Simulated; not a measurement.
# SiS2 (layers cut from the bulk crystal): band gap by G0W0 on PBE, part 3 of 3

How far does one-shot GW move the PBE gap of SiS2 (layers cut from the bulk crystal)?

PBE, then G0W0 on it, plane waves, PAW. Known limits of the many-body steps: finite bands, screening cutoff and k mesh; no spin-orbit coupling in G0W0; screening cutoff under 40 eV in some runs; crude mesh.

So far. Step 3 (The PBE band structure): Over mesh and path the gap is 3.285 eV, from k = (0.500, 0.350, 0.000) to k = (0.000, 0.450, 0.000). The least direct gap found is 3.478 eV, at k = (0.000, 0.450, 0.000). On the 2×4×1 mesh alone the same run gives 3.346 eV, so that mesh misses an edge of PBE: 3.346 − 3.285 = +0.061 eV.

### Step 4. One-shot GW

G0W0 replaces the xc potential by a self-energy built once from the orbitals of the start. Levels are corrected in the window of bands that the input names, at points of the mesh.

This step: G0W0 on PBE, plane waves, PAW; PAW set soft_1.

Input file input.yaml:

```yaml
crystal:
  lattice:
    - [7.6832864117, 0.0, 0.0]
    - [0.0, 5.8594174778, 0.0]
    - [0.0, 0.0, 29.5]
  atoms:
    - { symbol: S, position: [0.6381132461, 0.0111577225, 0.4465568586] }
    - { symbol: S, position: [0.8618867539, 0.5111577225, 0.4465568586] }
    - { symbol: S, position: [0.1117276746, 0.9868682751, 0.4538040916] }
    - { symbol: S, position: [0.3882723254, 0.4868682751, 0.4538040916] }
    - { symbol: Si, position: [0.864250612, 0.8502751784, 0.4741294159] }
    - { symbol: Si, position: [0.635749388, 0.3502751784, 0.4741294159] }
    - { symbol: Si, position: [0.364250612, 0.5209850416, 0.5258705841] }
    - { symbol: Si, position: [0.135749388, 0.0209850416, 0.5258705841] }
    - { symbol: S, position: [0.8882723254, 0.8843919449, 0.5461959084] }
    - { symbol: S, position: [0.6117276746, 0.3843919449, 0.5461959084] }
    - { symbol: S, position: [0.1381132461, 0.3601024975, 0.5534431414] }
    - { symbol: S, position: [0.3618867539, 0.8601024975, 0.5534431414] }
  periodic: [true, true, false]
kpoints:
  mp_grid: { grid: [2, 2, 1] }
hamiltonian:
  xc: pbe
  pseudopotentials: { kind: paw, paw: { folder: soft_1 } }
scf:
  occupations: { method: fixed }
  convergence: { dr2_threshold: 1.0e-10 }
gw:
  n_empty_bands: 910
  ecut_chi: 45.0
  qp_bands: [v4, c4]
  qp_kpoints: band_edges
  screening: { model: contour_deformation }
```

On the command line:

```bash
$ dft run input.yaml --threads 4 --pin off --max-ram 17510MiB --backend cpu --events-out ev --progress --plain --runs-dir out
```

Numbers of over 12 decimals in the logs are rounded to 6 here.

What it wrote:

```text
[...]
Crystal: 12 atoms, lattice volume = 1328.078 Å³
Basis set: ecut = 420 eV, 25893 PW (Γ)
Bands: 44, of which v1, the nominal top of the filled ones, is band 32 counted from 1 (31 counted from 0)
Symmetry: 4 space group operations
[...]
k-points: 4
[...]
SCF iter   1: F=—  HF=-9769.321732 eV  |F-HF|=—  |Δ(HF+E_count)|=         —  Δρ=2.02e-2  dr2=5.99e0  ethr=3.10e-3  ⟨swp⟩=8.0  Hψ=1042  notcnv=0  defer=35
[...]
SCF iter  11: F=-9767.533089 eV  HF=-9767.533089 eV  |F-HF|=6.55e-11  |Δ(HF+E_count)|=   2.53e-9  Δρ=4.89e-8  dr2=2.96e-11  ethr=1.00e-12  ⟨swp⟩=26.8  Hψ=1644  notcnv=0
SCF 1 converged in 11 iterations: F = -9767.533089 eV  dr2 = 2.96e-11
[...]
WARN: eigensolver did not converge (k=3): 2 band(s) unlocked after 6 eigensolves, warm-restarted (20 sweeps on the last) at ethr=9.51e-12 eV (storage-precision floor; scheduled 1.00e-12 eV) (lowest unlocked band 945, counted from 0; max residual 1.08e-3 eV among the unlocked bands, 1.08e-3 eV over every band; other slots of this pass that fall short are told together in one closing line; warning suppressed until the next SCF loop or pass starts)
G₀W₀ screening: q 1/4
[... further progress lines ...]
SCF converged after 11 iterations
Free energy (F): -9767.533089 eV
[...]
Internal energy: -9767.533089 eV  (E = F + TS)
E sigma→0 (E₀):  -9767.533089 eV
Fermi energy:    -6.519902 eV
[...]
--- Band table (eV) ---
  k-point 0: bands = [... 28 lower, -6.8120, -6.7855, -6.7262, -6.5756, -3.0264, -2.7590, -2.4187, -2.2666, ... 8 higher]
  k-point 1: bands = [... 28 lower, -6.7429, -6.7429, -6.6746, -6.6746, -3.1763, -3.1763, -2.6222, -2.6222, ... 8 higher]
  k-point 2: bands = [... 28 lower, -7.0830, -7.0830, -6.7715, -6.7715, -2.5407, -2.5407, -2.1011, -2.1011, ... 8 higher]
  k-point 3: bands = [... 28 lower, -6.8501, -6.8501, -6.5199, -6.5199, -2.4768, -2.4768, -2.3383, -2.3383, ... 8 higher]
  ° read free of the cell's end (the report's vacuum.weakly_bound_levels)
--- G₀W₀: contour deformation, 5 samples at zero and on the imaginary axis and 1 off it, 4 q-points, 910 empty bands' worth ---
  eigenvalues of the whole cell's RPA ε∞ on this k-mesh (on a slab, of 1 + 4πα/V) = 1.1486, 1.7305, 1.8596; static W/v taken at q = 0 is 0.685944
  band pass: the eigensolver left bands unlocked in 1 slot; of largest residual, k=3: 1 band unlocked, the lowest band 946 (counted from 1), max residual 1.08e-3 eV over all its bands; `*` marks the rows of those k-points, and any row can be off: every row's sums read bands of every k-point
  gw.qp_kpoints: band_edges: 4 of 4 stored k-points solved, in 1 pass; an edge of the gap read off the rows below is read off those points alone
    ik  band        ε_KS         Σx   Σc(E_QP)       V_xc       Z   E_QP_lin       E_QP  E_QP is
     0    29     -6.8120   -17.9812     2.2915   -14.8283  0.7689    -7.6866    -7.6733  root
     0    30     -6.7855   -17.7173     2.3431   -14.4696  0.7672    -7.7054    -7.6902  root
     0    31     -6.7262   -18.2196     2.1303   -15.3223  0.7740    -7.5028    -7.4932  root
     0    32     -6.5756   -18.0383     2.3050   -14.8778  0.7688    -7.4441    -7.4310  root
     0    33     -3.0264    -7.3950    -3.2206   -11.8537  0.7999    -1.7645    -1.7883  root
     0    34     -2.7590    -7.3554    -3.1684   -11.7411  0.7993    -1.5188    -1.5418  root
     0    35     -2.4187    -8.7984    -3.4293   -13.6629  0.7923    -0.9475    -0.9834  root
     0    36     -2.2666    -8.5170    -3.3989   -13.2176  0.8022    -0.9372    -0.9649  root
     1    29     -6.7429   -17.8751     2.3505   -14.6415  0.7678    -7.6403    -7.6260  root
     1    30     -6.7429   -17.8751     2.3505   -14.6415  0.7678    -7.6403    -7.6260  root
     1    31     -6.6746   -17.9891     2.3069   -14.8206  0.7680    -7.5496    -7.5362  root
     1    32     -6.6746   -17.9891     2.3069   -14.8206  0.7680    -7.5496    -7.5362  root
     1    33     -3.1763    -7.4778    -3.2941   -12.0020  0.8000    -1.9235    -1.9463  root
     1    34     -3.1763    -7.4778    -3.2941   -12.0020  0.8000    -1.9235    -1.9463  root
     1    35     -2.6222    -8.4416    -3.2527   -13.0782  0.7952    -1.2061    -1.2383  root
     1    36     -2.6222    -8.4416    -3.2527   -13.0782  0.7952    -1.2061    -1.2383  root
     2    29     -7.0830   -17.6953     2.3015   -14.5141  0.7673    -7.9770    -7.9625  root
     2    30     -7.0830   -17.6953     2.3015   -14.5141  0.7673    -7.9770    -7.9625  root
     2    31     -6.7715   -17.6412     2.3288   -14.4151  0.7668    -7.6837    -7.6686  root
     2    32     -6.7715   -17.6412     2.3288   -14.4151  0.7668    -7.6837    -7.6686  root
     2    33     -2.5407    -7.8026    -3.3411   -12.4635  0.7950    -1.1916    -1.2210  root
     2    34     -2.5407    -7.8026    -3.3411   -12.4635  0.7950    -1.1916    -1.2210  root
     2    35     -2.1011    -8.9375    -3.4594   -13.8610  0.7886    -0.5975    -0.6370  root
     2    36     -2.1011    -8.9375    -3.4594   -13.8610  0.7886    -0.5975    -0.6370  root
     3    29     -6.8501   -17.8566     2.3097   -14.6752  0.7686    -7.7355    -7.7217  root *
     3    30     -6.8501   -17.8566     2.3097   -14.6752  0.7686    -7.7355    -7.7217  root *
     3    31     -6.5199   -17.9915     2.3083   -14.8204  0.7689    -7.3959    -7.3827  root *
     3    32     -6.5199   -17.9915     2.3083   -14.8204  0.7689    -7.3959    -7.3827  root *
     3    33     -2.4768    -8.6248    -3.3252   -13.3881  0.7926    -1.0021    -1.0385  root *
     3    34     -2.4768    -8.6248    -3.3252   -13.3881  0.7926    -1.0021    -1.0385  root *
     3    35     -2.3383    -8.1382    -3.5023   -13.0160  0.7928    -0.9300    -0.9629  root *
     3    36     -2.3383    -8.1382    -3.5023   -13.0160  0.7928    -0.9300    -0.9629  root *
```

The job ended after 9.9 min (4 threads of Arm Neoverse V1, shared host; peak memory 12 GiB; 39 min of CPU time).

Numbers from this step:

| Property | Result |
| --- | --- |
| bands summed | 942 |
| plane waves in the screening matrix | 923 |
| q-points in the mesh | 4 |
| G0W0 gap over the corrected points | 5.436 eV |
| k of the valence top | -0.5, -0.5, 0 |
| k of the conduction bottom | 0, -0.5, 0 |
| starting gap on the mesh | 3.344 eV |
| Z at the valence top | 0.7689 |
| Z at the conduction bottom | 0.8000 |
| least direct G0W0 gap over the corrected points | 5.590 eV |

Over all 4 irreducible mesh points the G0W0 gap is 5.436 eV, from k = (-0.500, -0.500, 0.000) to k = (0.000, -0.500, 0.000). The PBE gap of this run on the mesh is 3.344 eV. The two states that bound the G0W0 gap lie that far apart at the start, so the correction of the gap is 5.436 − 3.344 = +2.092 eV. The start of this run differs from the step before in mesh (2×4×1 and 2×2×1). The program's warnings for this run: eigensolver not converged.

Labels follow the order of the start: v1 is the top filled band, c1 the lowest empty one; levels that stay degenerate share a row, the window can cut a multiplet, doubted levels are not marked in this list, bands outside the window were not corrected, and the list may be a part of the corrected levels. The levels before and after the correction (eV, zero at the valence-band top of each column):

```
           conduction bottom  valence top
Kohn-Sham               3.34         0.00
     G0W0               5.44         0.00
```

```
                         level  occupation  energy (eV)
Kohn-Sham        (0 -0.5 0) v3           2       -0.223
Kohn-Sham     (0 -0.5 0) v2-v1           2       -0.155
Kohn-Sham     (0 -0.5 0) c1-c2           0        3.344
Kohn-Sham        (0 -0.5 0) c3           0        3.898
Kohn-Sham     (-0.5 -0.5 0) v3           2       -0.330
Kohn-Sham  (-0.5 -0.5 0) v2-v1           2        0.000
Kohn-Sham  (-0.5 -0.5 0) c1-c2           0        4.043
Kohn-Sham     (-0.5 -0.5 0) c3           0        4.182
     G0W0        (0 -0.5 0) v3           2       -0.243
     G0W0     (0 -0.5 0) v2-v1           2       -0.154
     G0W0     (0 -0.5 0) c1-c2           0        5.436
     G0W0        (0 -0.5 0) c3           0        6.144
     G0W0     (-0.5 -0.5 0) v3           2       -0.339
     G0W0  (-0.5 -0.5 0) v2-v1           2        0.000
     G0W0  (-0.5 -0.5 0) c1-c2           0        6.344
     G0W0     (-0.5 -0.5 0) c3           0        6.420
```

The parts of the quasiparticle energy for the two states that bound the G0W0 gap, in eV on the run's own scale (QP = start + Σx + Σc − Vxc, with Σc at the quasiparticle energy):

```
             edge                        k  band   start       Σx      Σc      Vxc      Z      QP
      valence top  (-0.500, -0.500, 0.000)    31  −6.520  −17.991   2.308  −14.820  0.769  −7.383
conduction bottom   (0.000, -0.500, 0.000)    33  −3.176   −7.478  −3.294  −12.002  0.800  −1.946
```

### Step 5. Side by side

Each gap is the least one over the points named; times are wall times on shared hosts, not benchmarks. A G0W0 time includes the run's own self-consistent start. Rows marked * are further runs, not shown as steps, whose inputs differ from the G0W0 step on the same start in the columns given; solver thresholds can differ too.

```
    level   mesh       files, cutoff  bands summed, screening                         points  gap (eV)              valence top       conduction bottom  least direct gap (eV)     time
      PBE  2×4×1  soft_1 PAW, 420 eV                        -                  mesh and path     3.285    (0.500, 0.350, 0.000)   (0.000, 0.450, 0.000)                  3.478     30 s
G0W0@PBE*  2×2×1  soft_1 PAW, 420 eV             181, 13.5 eV  all 4 irreducible mesh points     5.631  (-0.500, -0.500, 0.000)  (0.000, -0.500, 0.000)                  5.778     52 s
G0W0@PBE*  2×2×1  soft_1 PAW, 420 eV               455, 27 eV  all 4 irreducible mesh points     5.446  (-0.500, -0.500, 0.000)  (0.000, -0.500, 0.000)                  5.599  2.6 min
 G0W0@PBE  2×2×1  soft_1 PAW, 420 eV               942, 45 eV  all 4 irreducible mesh points     5.436  (-0.500, -0.500, 0.000)  (0.000, -0.500, 0.000)                  5.590  9.9 min
G0W0@PBE*  4×4×1  soft_1 PAW, 420 eV               455, 27 eV  all 9 irreducible mesh points     5.491   (-0.500, 0.250, 0.000)  (0.000, -0.500, 0.000)                  5.650  7.9 min
```

### Step 6. Results

| Quantity | Value |
| --- | --- |
| PBE gap over mesh and path | 3.285 eV, from k = (0.500, 0.350, 0.000) to k = (0.000, 0.450, 0.000) |
| G0W0@PBE gap over all 4 irreducible mesh points | 5.436 eV, from k = (-0.500, -0.500, 0.000) to k = (0.000, -0.500, 0.000) |
| GW settings | 2×2×1 mesh, 910 empty bands, screening to 45 eV, PAW set soft_1 files |
| known limits | finite bands, screening cutoff and k mesh; no spin-orbit coupling in G0W0; screening cutoff under 40 eV in some runs; crude mesh |

Over all 4 irreducible mesh points the G0W0 gap is 5.436 eV, from k = (-0.500, -0.500, 0.000) to k = (0.000, -0.500, 0.000). The PBE gap of this run on the mesh is 3.344 eV. The two states that bound the G0W0 gap lie that far apart at the start, so the correction of the gap is 5.436 − 3.344 = +2.092 eV. The valence state moves by −7.383 − (−6.520) = −0.863 eV and the conduction state by −1.946 − (−3.176) = +1.230 eV, on the run's own scale; with 181 bands the edge states move by −0.572 and +1.715 eV, so the split between the edges depends on the bands and cutoff. Over mesh and path, PBE puts the valence top at k = (0.500, 0.350, 0.000) and conduction bottom at k = (0.000, 0.450, 0.000), where no G0W0 correction was computed. The G0W0 gap over the whole zone is therefore not known from this run; at its settings it can only be equal to or under the 5.436 eV found, and no correction is carried over from another point. For the start itself the gap is 3.285 eV over mesh and path and 3.344 eV on the mesh of the G0W0 run, in runs that differ in mesh (2×4×1 and 2×2×1). From 181 bands and 13.5 eV to 942 bands and 45 eV the gap moves by 5.436 − 5.631 = −0.195 eV (rung by rung 5.631, 5.446, 5.436 eV); bands and screening cutoff rise together, so their parts are not told apart. A line in one over the bands through the two highest rungs gives 5.436 + (5.436 − 5.446) × 455 / (942 − 455) = 5.427 eV, and through the pair below 5.446 + (5.446 − 5.631) × 181 / (455 − 181) = 5.324 eV. The two differ by 0.103 eV, not under the 0.030 eV asked, so the law does not hold well over these rungs and the limit is not known. With the 4×4×1 mesh in place of the 2×2×1 mesh and all else as in the G0W0@PBE row with 455 bands, the gap differs by 5.491 − 5.446 = +0.045 eV, and that of the start by 3.346 − 3.344 = +0.002 eV; an edge lies at another k point, so this need not be the shift of one pair of states. For the G0W0 step: the program's warnings for this run: eigensolver not converged. The G0W0 runs are scalar-relativistic. G0W0 is shown with one set of atomic data (soft_1 PAW), so the error from the files is not known here. A screening cutoff under 40 eV is crude: G0W0@PBE with 181 bands at 13.5 eV and G0W0@PBE with 455 bands at 27 eV. The 2×2×1 mesh is crude for this cell: the images of its supercell lie only 12 Å apart. Failed or unusable runs on PBE in this series, left out of the table: PBE+SOC (4×4×1 mesh, soft_1 PAW files, 420 eV) reached its time limit after 6.8 min.

[Paths, hosts, dates, memory and timing lines, banners, echoed tables and standing remarks are left out of the program output.]

[Logs are printed without paths, hosts, clocks, repeated set-up lines and the standing remarks that a program may print on its own settings, such as how far it seeks lower states.]

[Runs of the session that timed out or met a known fault of the program may be left out.]

[Cells called generated may have been cut or substituted from an entry of the Crystallography Open Database or the Materials Project.]

[Hosts, paths, dates, database ids (printed as entryN), source tags and the programs' standing remarks are cut or masked in the printed files.]
